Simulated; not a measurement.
# Charge state −1 of V_K in KTaO3 (Pm-3m), part 2 of 2

Wanted: the geometry of V_K at charge −1 in KTaO3 (Pm-3m), and the states that it brings. We take a cell of 40 host atoms with 1 K taken out.

Plane-wave PAW DFT, LDA; relaxation and single points of a defect supercell at fixed charge in a uniform background.

So far: The starting structure; Geometry, LDA.

## 3. Levels and charges at this geometry

Level of this step: plane-wave PAW DFT, LDA; single point of a charged defect supercell on the structure relaxed with LDA.

This run also reports how far each state near the gap is spread.

File qm1.point/input.yaml:

```yaml
crystal:
  checkpoint: "../qm1.relax.run"
  host: checkpoint
total_charge: -1
basis:
  ecutwfc: 420
  xc_grid: 2
hamiltonian:
  xc: lda
kpoints:
  mp_grid: { grid: [1, 1, 1], shift: [0.25, 0.25, 0.25] }
scf:
  occupations: { method: fixed }
  max_iter: 60
output:
  forces: true
  eigenvalues: true
  charged_corrections:
    epsilon: 5.45
    static_epsilon: 231.95
    defect_position: [0.25, 0.25, 0.25]
  eigenstates: { localisation: true }
  populations: true
  band_densities: [{ bands: [v1, v1] }, { bands: [c1, c1] }]
  write_density: true
  write_potential: true
  volumetric_format: npy
checkpoint:
  write: "../qm1.point.run"
  compress: false
  write_wavefunctions: false
  write_every: 100000
```

Run with:

```bash
> dft run input.yaml --threads 2 --pin off --max-ram 3768MiB --backend cpu --events-out ev --progress --plain --runs-dir out
```

Numbers of over 12 decimals in the logs are rounded to 6 here.

The program printed:

```text
[...]
crystal.checkpoint: the structure is that of <dir>, a `relax` run, at its step 4: its result, under lda at a charge of -1 e; 39 atoms read, 0 with a starting moment; no density is read with it (checkpoint.read); crystal.structure_sha256 for this input is
[...]
Crystal: 39 atoms, lattice volume = 493.780 Å³
Basis set: ecut = 420 eV, 9771 PW (Γ), exchange–correlation on 108×108×108 points (8 copies of the dense FFT grid, shifted against one another)
Bands: 195, of which v1, the nominal top of the filled ones, is band 156 counted from 1 (155 counted from 0)
Symmetry: 1 space group operations
[...]
k-points: 1
[...]
SCF iter   1: F=—  HF=-101299.599585 eV  |F-HF|=—  |Δ(HF+E_count)|=         —  Δρ=2.32e-2  dr2=2.29e0  ethr=1.77e-3  ⟨swp⟩=5.0  Hψ=687  notcnv=0  defer=34
[...]
SCF iter  10: F=-101299.012990 eV  HF=-101299.012990 eV  |F-HF|=3.36e-9  |Δ(HF+E_count)|=   2.72e-8  Δρ=1.35e-6  dr2=8.77e-9  ethr=3.21e-11  ⟨swp⟩=18.0  Hψ=1641  notcnv=0
SCF 1 converged in 10 iterations: F = -101299.012990 eV  dr2 = 8.77e-9
[...]
SCF converged after 10 iterations
Free energy (F): -101299.012990 eV
[...]
Internal energy: -101299.012990 eV  (E = F + TS)
E sigma→0 (E₀):  -101299.012990 eV
Fermi energy:    8.094524 eV
[...]
--- Forces (eV/Å), atoms counted from 1 ---
  atom   1  Ta    -0.00318900     0.00958495     0.00160623
  atom   2  O      0.00250346    -0.00443137     0.00288023
  [... 1 atom left out ...]
  atom   4  O      0.00085175    -0.00050072    -0.00300893
  [... 2 atoms left out ...]
  atom   7  O     -0.00184467    -0.00453767     0.00049932
  [... 1 atom left out ...]
  atom   9  O      0.00278565    -0.00031933    -0.00096921
  [... 3 atoms left out ...]
  atom  13  O     -0.00199363    -0.00263731     0.00743689
  atom  14  O      0.00205526    -0.00261922    -0.00114246
  [... 4 atoms left out ...]
  atom  19  O      0.00048537     0.00137821     0.00171036
  [... 2 atoms left out ...]
  atom  22  O      0.00231561    -0.00025288     0.00182355
  atom  23  O      0.00180257     0.00179874    -0.00033635
  [... 3 atoms left out ...]
  atom  27  O      0.00248993     0.00500366     0.00212567
  [... 5 atoms left out ...]
  atom  33  O      0.00082247    -0.00018191     0.00487173
  [... 6 atoms left out ...]
  max |Σ_I F_I| component: 2.49e-6 eV/Å
--- Charged-cell corrections in eV (Makov–Payne, q = -1.000 e, ε = 5.450 of the electrons, 231.950 with the ions) ---
[...]
E_corr1          = +0.474226  (monopole, q²α_M/2εL)
  F Makov-Payne    = n/a  (the rows are of the electrons' constant alone; dft place-levels tells what screens the charge)
[...]
--- Band table (eV) ---
[...]
--- Löwdin populations: 39 sites ---
  site symbol       q [e]
     0     Ta     11.4218
     1      O      6.7116
  [... 1 atom left out ...]
     3      O      6.7112
  [... 2 atoms left out ...]
     6      O      6.7100
  [... 1 atom left out ...]
     8      O      6.7099
  [... 3 atoms left out ...]
    12      O      6.7101
    13      O      6.7101
  [... 4 atoms left out ...]
    18      O      6.7112
  [... 2 atoms left out ...]
    21      O      6.7100
    22      O      6.7100
  [... 3 atoms left out ...]
    26      O      6.7112
  [... 5 atoms left out ...]
    32      O      6.7113
  [... 6 atoms left out ...]
  spilling = 0.005181 (of n_electrons = 312.000000)
--- Band densities, each state counted as filled ---
  window                                       electrons  max residual (eV)  cut levels
  bands: [v1, v1]                               2.000000             1.4e-9           0
  bands: [c1, c1]                               2.000000             8.8e-5           0
```

Run time: 26 s. Hardware: 2 threads of Arm Neoverse N1, shared host; peak memory 0.77 GiB; 50 s of CPU time.

From eigenstates.tsv, first k-point; energies on the run's zero. The participation number counts the atoms that a state is spread over, of 39; bands count from 0.

```
spin  band  energy (eV)  occupation  participation  largest share on  share
both   150        7.952        2.00           22.6               O17   0.06
both   151        7.952        2.00           22.6               O18   0.07
both   152        7.991        2.00           24.3               O28   0.05
both   153        8.034        2.00           23.1               O19   0.06
both   154        8.034        2.00           23.1               O38   0.05
both   155        8.095        2.00           24.4               O24   0.05
both   156       11.218        0.00           18.8              Ta36   0.08
both   157       11.345        0.00           19.6               Ta1   0.08
both   158       11.345        0.00           19.6               Ta1   0.08
both   159       11.385        0.00           18.6               Ta1   0.08
both   160       11.385        0.00           18.6              Ta36   0.08
```

Under LDA at one point at (¼, ¼, ¼), the highest filled state is spread over 24 of 39 atoms, and the lowest empty one, 3.12 eV above it, is spread over 19 of 39 atoms.

Löwdin populations of the atoms near the centre, and their excess over far atoms of the same element, which can also hold differences between inequivalent host sites (the log counts sites from 0):

```
atom  distance from the centre (Å)  electrons  excess
 O33                          2.82      6.711  -0.035
 O19                          2.82      6.711  -0.035
 O27                          2.82      6.711  -0.035
 O22                          2.82      6.710  -0.036
 O13                          2.83      6.710  -0.036
 O14                          2.83      6.710  -0.036
 O23                          2.83      6.710  -0.036
  O7                          2.83      6.710  -0.036
```

Smooth density of the highest filled band in the ac plane at fractional y = 0.250, through the centre, with atoms of O and K within 0.45 Å of it.

Ten steps, logarithmic in the rise over the least value, from '_' (0.00 Å⁻³) to '@' (0.14 Å⁻³), each cell a mean:
```
@@%%++::________::==++@@@@**::________::--++
##**==..____________--####==::____________--
----::..____________..--==::..____________..
....__________________....__________________
____________________________________________
____________________________________________
____________________________________________
..______________....::..______________..::::
==..____________::==++==..____________::==**
##::..__________--**%%##::..________..==##@@
%%##==..________--**@@%%##==..______..--##@@
@@%%++::________..----@@%%++::________..--==
##**==..____________--****==..____________==
----::______________..----::..____________::
....________________________________________
____________________________________________
____________________________________________
____________________________________________
..________________..::..______________....::
--..____________::==++==..____________::==++
**::..________..--**%%##::..________..--**%%
%%**--..______..--##@@%%##==..______..--##@@
```
Columns run along a (7.9 Å), rows up along c (7.9 Å). Atoms in or near the plane, at fractional coordinates: O at (0.00, 0.00), K at (0.25, 0.75), O at (0.00, 0.50), K at (0.75, 0.25), O at (0.50, 0.00), K at (0.75, 0.75), O at (0.50, 0.50).

Smooth density of the lowest empty band in the ac plane at fractional y = 0.250, through the centre, with atoms of O and K within 0.45 Å of it.

Ten steps, logarithmic in the rise over the least value, from '_' (0.00 × 1e-2 Å⁻³) to '@' (1.84 × 1e-2 Å⁻³), each cell a mean:
```
##==::______....--**@@##==::..____..::==##@@
++::..______..::--++**++::________..::==++##
::..__..____..::------::..________..::--====
..____..::::..::::::::..____..::....::::::::
______..------........______..----::........
....____::----..______....____::----..______
..::::::::::--::______....::::..::--::______
::----::::__......__..::----::::__....____..
++==--::..__________::++++==--::__________::
%%##==::..______..::==%%%%++--....____..::==
@@##==....______::++%%@@%%++::....__..::++##
##--::______....--**@@##==::..____..::--**@@
++..________....--==**++::________..::--++**
::__________....::----::..__..____..::------
______________........______..::....::::::..
________________......______..------........
______________________________::----::______
..........____________......::::::--::______
..::::....____________..::::::::__......____
====--::..__________::====----::________..::
%%##==::..________..--%%##==--....____..::==
@@%%==..________::++##@@%%++::....__..::++##
```
Columns run along a (7.9 Å), rows up along c (7.9 Å). Atoms in or near the plane, at fractional coordinates: O at (0.00, 0.00), K at (0.25, 0.75), O at (0.00, 0.50), K at (0.75, 0.25), O at (0.50, 0.00), K at (0.75, 0.75), O at (0.50, 0.50).

Electrostatic potential energy in the ac plane at fractional y = 0.250, through the centre, with atoms of O and K within 0.45 Å of it. With pseudopotentials it is smooth inside the atoms' cores, unlike the true potential.

Values in eV, 12 rows by 16 columns, each cell a mean:
```
-22   4  13  13  13  13  11 -13 -23   2  13  13  12  13   9 -16
 13  13   9   0  -3   6  12  13  13  13   9   0  -3   6  12  13
 14  11  -4 -31 -36 -16   8  13  14  11  -4 -31 -35 -16   9  13
 14  12   0 -24 -29 -10   9  13  14  12   0 -24 -29 -10   9  13
  8  12  11   7   5   9  12  10   7  12  11   7   5   9  12   9
-31  -1  14  14  14  14   9 -23 -32  -4  13  13  13  14   7 -25
-18   6  15  15  15  15  12 -10 -20   3  13  13  12  13  10 -13
 14  15  15  15  15  15  15  14  13  13   9   0  -3   6  12  13
 15  15  15  15  15  15  15  15  14  11  -4 -31 -36 -16   9  13
 15  15  15  15  15  15  15  15  14  12   0 -24 -29 -10   9  13
 10  14  15  15  15  15  15  12   9  12  11   6   5   9  12  11
-29   1  15  15  15  15  10 -21 -30  -3  13  13  13  14   8 -23
```
Columns run along a (7.9 Å; values clipped at the 3rd and 97th percentile), rows up along c (7.9 Å). Atoms in or near the plane, at fractional coordinates: O at (0.00, 0.00), K at (0.25, 0.75), O at (0.00, 0.50), K at (0.75, 0.25), O at (0.50, 0.00), K at (0.75, 0.75), O at (0.50, 0.50).

From the caveats of place-levels on the LDA run of this state at one point at (¼, ¼, ¼), each cut to its opening words:

- charge −1: how wide its charge is, is not read beside other atoms or cores, and a band state would take no correction
- charge −1: its alignment with the host at atomic sites is doubtful: the mean over the far sites moves by -0.0938 eV from their farther parts to their nearer, more than [...]

## 4. What came out

| Quantity | Value |
| --- | --- |
| charge | −1 |
| total moment | none, the run has no spin polarisation |
| energy gained in the first finished relaxation of this state as set up | 1.21 eV, from the randomly displaced start |
| largest displacement from the ideal sites | 0.04 Å |
| atoms nearest to the centre | O 2.82, O 2.82, O 2.82, O 2.82, O 2.83, O 2.83, O 2.83, O 2.83, O 2.83, O 2.83, O 2.84, O 2.84 Å |
| correction by place-levels, image charge and alignment (LDA) | 0.55 eV |
| highest filled state at the first k-point | spread over 24 of 39 atoms |
| lowest empty state at the first k-point | 3.12 eV above it, spread over 19 of 39 atoms |

In words: At charge −1 the cell relaxes by 1.21 eV from its start (a figure that depends in part on that start) in its first finished relaxation; after the last one (LDA) atoms stand up to 0.04 Å from the ideal sites; at the first k-point the highest filled state is spread over 24 of 39 atoms and the lowest empty one lies 3.12 eV above it. place-levels (LDA) holds charge −1 at 0 μB, and puts (0/−1) at 0.00 eV (with band filling) above the valence top, with a gap of 2.14 eV. The energy fell by 1.207 eV from the randomly displaced start; against the sites as typed, O2 ends farthest off, by 0.04 Å, once the mean shift is taken out. Keep in mind: one k-point off the zone centre stands for the whole zone; the images are only 7.9 Å apart; the static dielectric constant is over ten times the electronic one, which points to a soft mode and may be far too large; LDA makes the gap too small and tends to spread out bound carriers; spin–orbit coupling, which can matter with heavy atoms, is left out.

[Logs are printed without paths, hosts, clocks, repeated set-up lines and the standing remarks that a program may print on its own settings, such as how far it seeks lower states.]

[Hosts, paths, dates, database ids (printed as entryN), source tags and the programs' standing remarks are cut or masked in the printed files.]

[A defect's name tells the site on which it was built; relaxed atoms can leave that site.]

[For some hosts the program warned that the k-mesh of the response run may be too coarse for force constants and the static dielectric constant; such warnings are not shown here.]
